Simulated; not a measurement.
**EuF2: parallel and opposed starts**

Wanted: the moments of EuF2 and the energy of each order that was tried.

Program: an electronic-structure code. Level of theory: PBEsol with U = 6 eV on Eu f; plane-wave spin-polarised DFT, collinear, default PAW files, self-consistent single point. Results are calculated unless marked as measured.

Report form: the programs' logs are mostly left out.

The database entry behind the starting cell is an old determination (1938), so it need not match the best structure at ambient conditions.

### Step 1. The structure

Symmetry: Fm-3m, No. 225, cubic system. Conventional cell: a = 5.796 Å, b = 5.796 Å, c = 5.796 Å, α = 90.00°, β = 90.00°, γ = 90.00°. Nearest to Eu lie 8 F at 2.51 Å. F has 4 Eu at 2.51 Å nearest. Farther neighbours and most contacts between anions are not listed.

### Step 2. Order 1, typed as ferro +

The first start has every moment pointing the same way.

Input file input.yaml:

```yaml
crystal:
  lattice:
    - [0.0, 2.898, 2.898]
    - [2.898, 0.0, 2.898]
    - [2.898, 2.898, 0.0]
  atoms:
    - { symbol: Eu, position: [0.0, 0.0, 0.0], spin: 7.0 }
    - { symbol: F, position: [0.25, 0.25, 0.25] }
    - { symbol: F, position: [0.75, 0.75, 0.75] }
magnetization:
  spin_polarized: true
kpoints:
  mp_grid: { grid: [10, 10, 10] }
hamiltonian:
  xc: pbesol
  hubbard:
    sites: [{ species: Eu, l: f, u_eff: 6.0 }]
    projectors: ortho-atomic
scf:
  occupations: { method: fermi_dirac, width: 0.1 }
  lower_state_search: "off"
checkpoint:
  write: ground.run
  compress: false
  write_wavefunctions: false
  write_every: 100000
```

The run is started by

```bash
$ dft run input.yaml --threads 4 --pin off --max-ram 8192MiB --backend cpu --events-out ev --progress --plain --runs-dir out
```

It took 2.9 s on 4 threads of Arm Neoverse V1, shared host; peak memory 0.39 GiB.

Site moment by atom:

```tsv
atom	site moment (μB)
Eu1	6.77
F2	-0.01
F3	-0.01
```

The run ends ferromagnetic, with moments up to 6.77 μB.

### Step 3. Order 2, typed as antiferro q=(0,1/2,1/2) +−

Wavevectors q are in fractions of the reciprocal vectors of the first cell as typed.

Opposed moments come next; the k mesh has the same density, so that energies compare.

The cell is doubled to 6 atoms to hold this order.

input.yaml, the sections that differ from step 2:

```yaml
crystal:
  lattice:
    - [0.0, 2.898, 2.898]
    - [5.796, 0.0, 5.796]
    - [5.796, 2.898, 2.898]
  atoms:
    - { symbol: Eu, position: [0.0, 0.0, 0.0], spin: 7.0 }
    - { symbol: Eu, position: [0.0, 0.5, 0.0], spin: -7.0 }
    - { symbol: F, position: [0.25, 0.0, 0.25] }
    - { symbol: F, position: [0.25, 0.5, 0.25] }
    - { symbol: F, position: [0.75, 0.0, 0.75] }
    - { symbol: F, position: [0.75, 0.5, 0.75] }
kpoints:
  mp_grid: { grid: [10, 5, 10] }
# magnetization, hamiltonian, scf, checkpoint: as in step 2
```

The job ended after 7.2 s (4 threads; peak memory 0.75 GiB; 28 s of CPU time).

Site moment by atom:

```tsv
atom	site moment (μB)
Eu1	6.77
Eu2	-6.77
F3	0.00
F4	0.00
F5	0.00
F6	0.00
```

The run ends antiferromagnetic, with moments up to 6.77 μB, 0.151 meV an atom below the first run in free energy.

### Step 4. Order 3, typed as antiferro q=(0,0,1/2) +−

A self-consistent run from these starting moments shows which magnetic state they lead to.

The cell is doubled to 6 atoms to hold this order.

This run holds the same structure in another cell (b 8.197 → 4.098 Å, c 7.099 → 8.197 Å, α 30.0 → 60.0°, β 54.7 → 60.0°).

input.yaml, the sections that differ from step 3:

```yaml
crystal:
  lattice:
    - [0.0, 2.898, 2.898]
    - [2.898, 0.0, 2.898]
    - [5.796, 5.796, 0.0]
  atoms:
    - { symbol: Eu, position: [0.0, 0.0, 0.0], spin: 7.0 }
    - { symbol: Eu, position: [0.0, 0.0, 0.5], spin: -7.0 }
    - { symbol: F, position: [0.25, 0.25, 0.125] }
    - { symbol: F, position: [0.25, 0.25, 0.625] }
    - { symbol: F, position: [0.75, 0.75, 0.375] }
    - { symbol: F, position: [0.75, 0.75, 0.875] }
kpoints:
  mp_grid: { grid: [10, 10, 5] }
# magnetization, hamiltonian, scf, checkpoint: as in step 3
```

Run time: 6.4 s. Hardware: 4 threads; peak memory 0.73 GiB.

Site moment by atom:

```tsv
atom	site moment (μB)
Eu1	6.77
Eu2	-6.77
F3	0.00
F4	0.00
F5	0.00
F6	0.00
```

The run ends antiferromagnetic, with moments up to 6.77 μB, 0.142 meV an atom below the first run in free energy.

### Step 5. Energies of the orders

Lowest of the starts tried; no proof of the ground state. Ranking, by row:

```tsv
typed order	final state	order kept	energy over the lowest (meV an atom)	energy (meV a magnetic atom)	largest moment (μB)	net moment (μB a cell)	atoms
antiferro q=(0,1/2,1/2) +-	antiferromagnetic	yes	0	0	6.775	0	6
antiferro q=(0,0,1/2) +-	antiferromagnetic	yes	0.008	0.025	6.775	0	6
ferro +	ferromagnetic	yes	0.151	0.452	6.775	7	3
```

### Step 6. Against a Heisenberg model

Couplings from a run on the lowest state (constrained moments), the nearest shells, then any above a tenth of the largest J:

```tsv
pair	distance (Å)	mean J (meV)	range within the shell (meV)
Eu–Eu	4.10	-0.0286	0.048
Eu–Eu	5.80	-0.00463	0
Eu–Eu	7.10	9.0e-5	0
Eu–Eu	8.20	1.1e-4	0
Eu–Eu	9.16	1.0e-5	0
Eu–Eu	10.04	4.0e-5	0
```

With E = −Σ J e·e over ordered pairs, summed pair by pair out to 10.84 Å, the orders cost (meV a magnetic atom):

```tsv
typed order	self-consistent	from the couplings
antiferro q=(0,1/2,1/2) +-	0.0	0.0
antiferro q=(0,0,1/2) +-	0.0	0.3
ferro +	0.5	0.7
```

### Step 7. Summary of results

```yaml
lowest_state_found: antiferromagnetic (typed antiferro q=(0,1/2,1/2) +−)
largest_site_moment_in_that_state: 6.77 μB
net_moment_a_cell_in_that_state: 0 μB
next_state: antiferromagnetic, 0.0246 meV a magnetic atom higher
```

Of the runs that finished, the antiferromagnetic state from the start «antiferro q=(0,1/2,1/2) +−» lies lowest, with moments up to 6.77 μB, 0.025 meV a magnetic atom below the next, another antiferromagnetic state. The two lowest states lie so close that the mesh, the functional or spin–orbit coupling could swap them. The moments on Eu change by no more than 1 % between the orders, so they keep their size. The couplings rank the orders as the self-consistent runs do; the largest miss is 0.287 meV, on an order at 0.0246 meV.

Caveats: Only 3 distinct collinear end states were compared; further patterns, canted and longer-period orders are not in the ranking. The cell is a database entry; whether it is the phase that this substance takes at low temperature was not checked, so the results belong to this structure alone. The program's own search for lower states was off in the run that this rests on. The 4f shell is half filled, so it carries no orbital moment to first order.

[Logs and program files are shortened in this print: banners, set-up blocks, solver, clock and traceback lines can be left out without a mark of their own.]

[Logs are printed without paths, hosts, clocks, repeated set-up lines and the standing remarks that a program may print on its own settings, such as how far it seeks lower states.]

[Hosts, paths, dates, database ids (printed as entryN), source tags and the programs' standing remarks are cut or masked in the printed files.]

[Where a cell is said to come from a database of computed structures, the database is the Materials Project.]
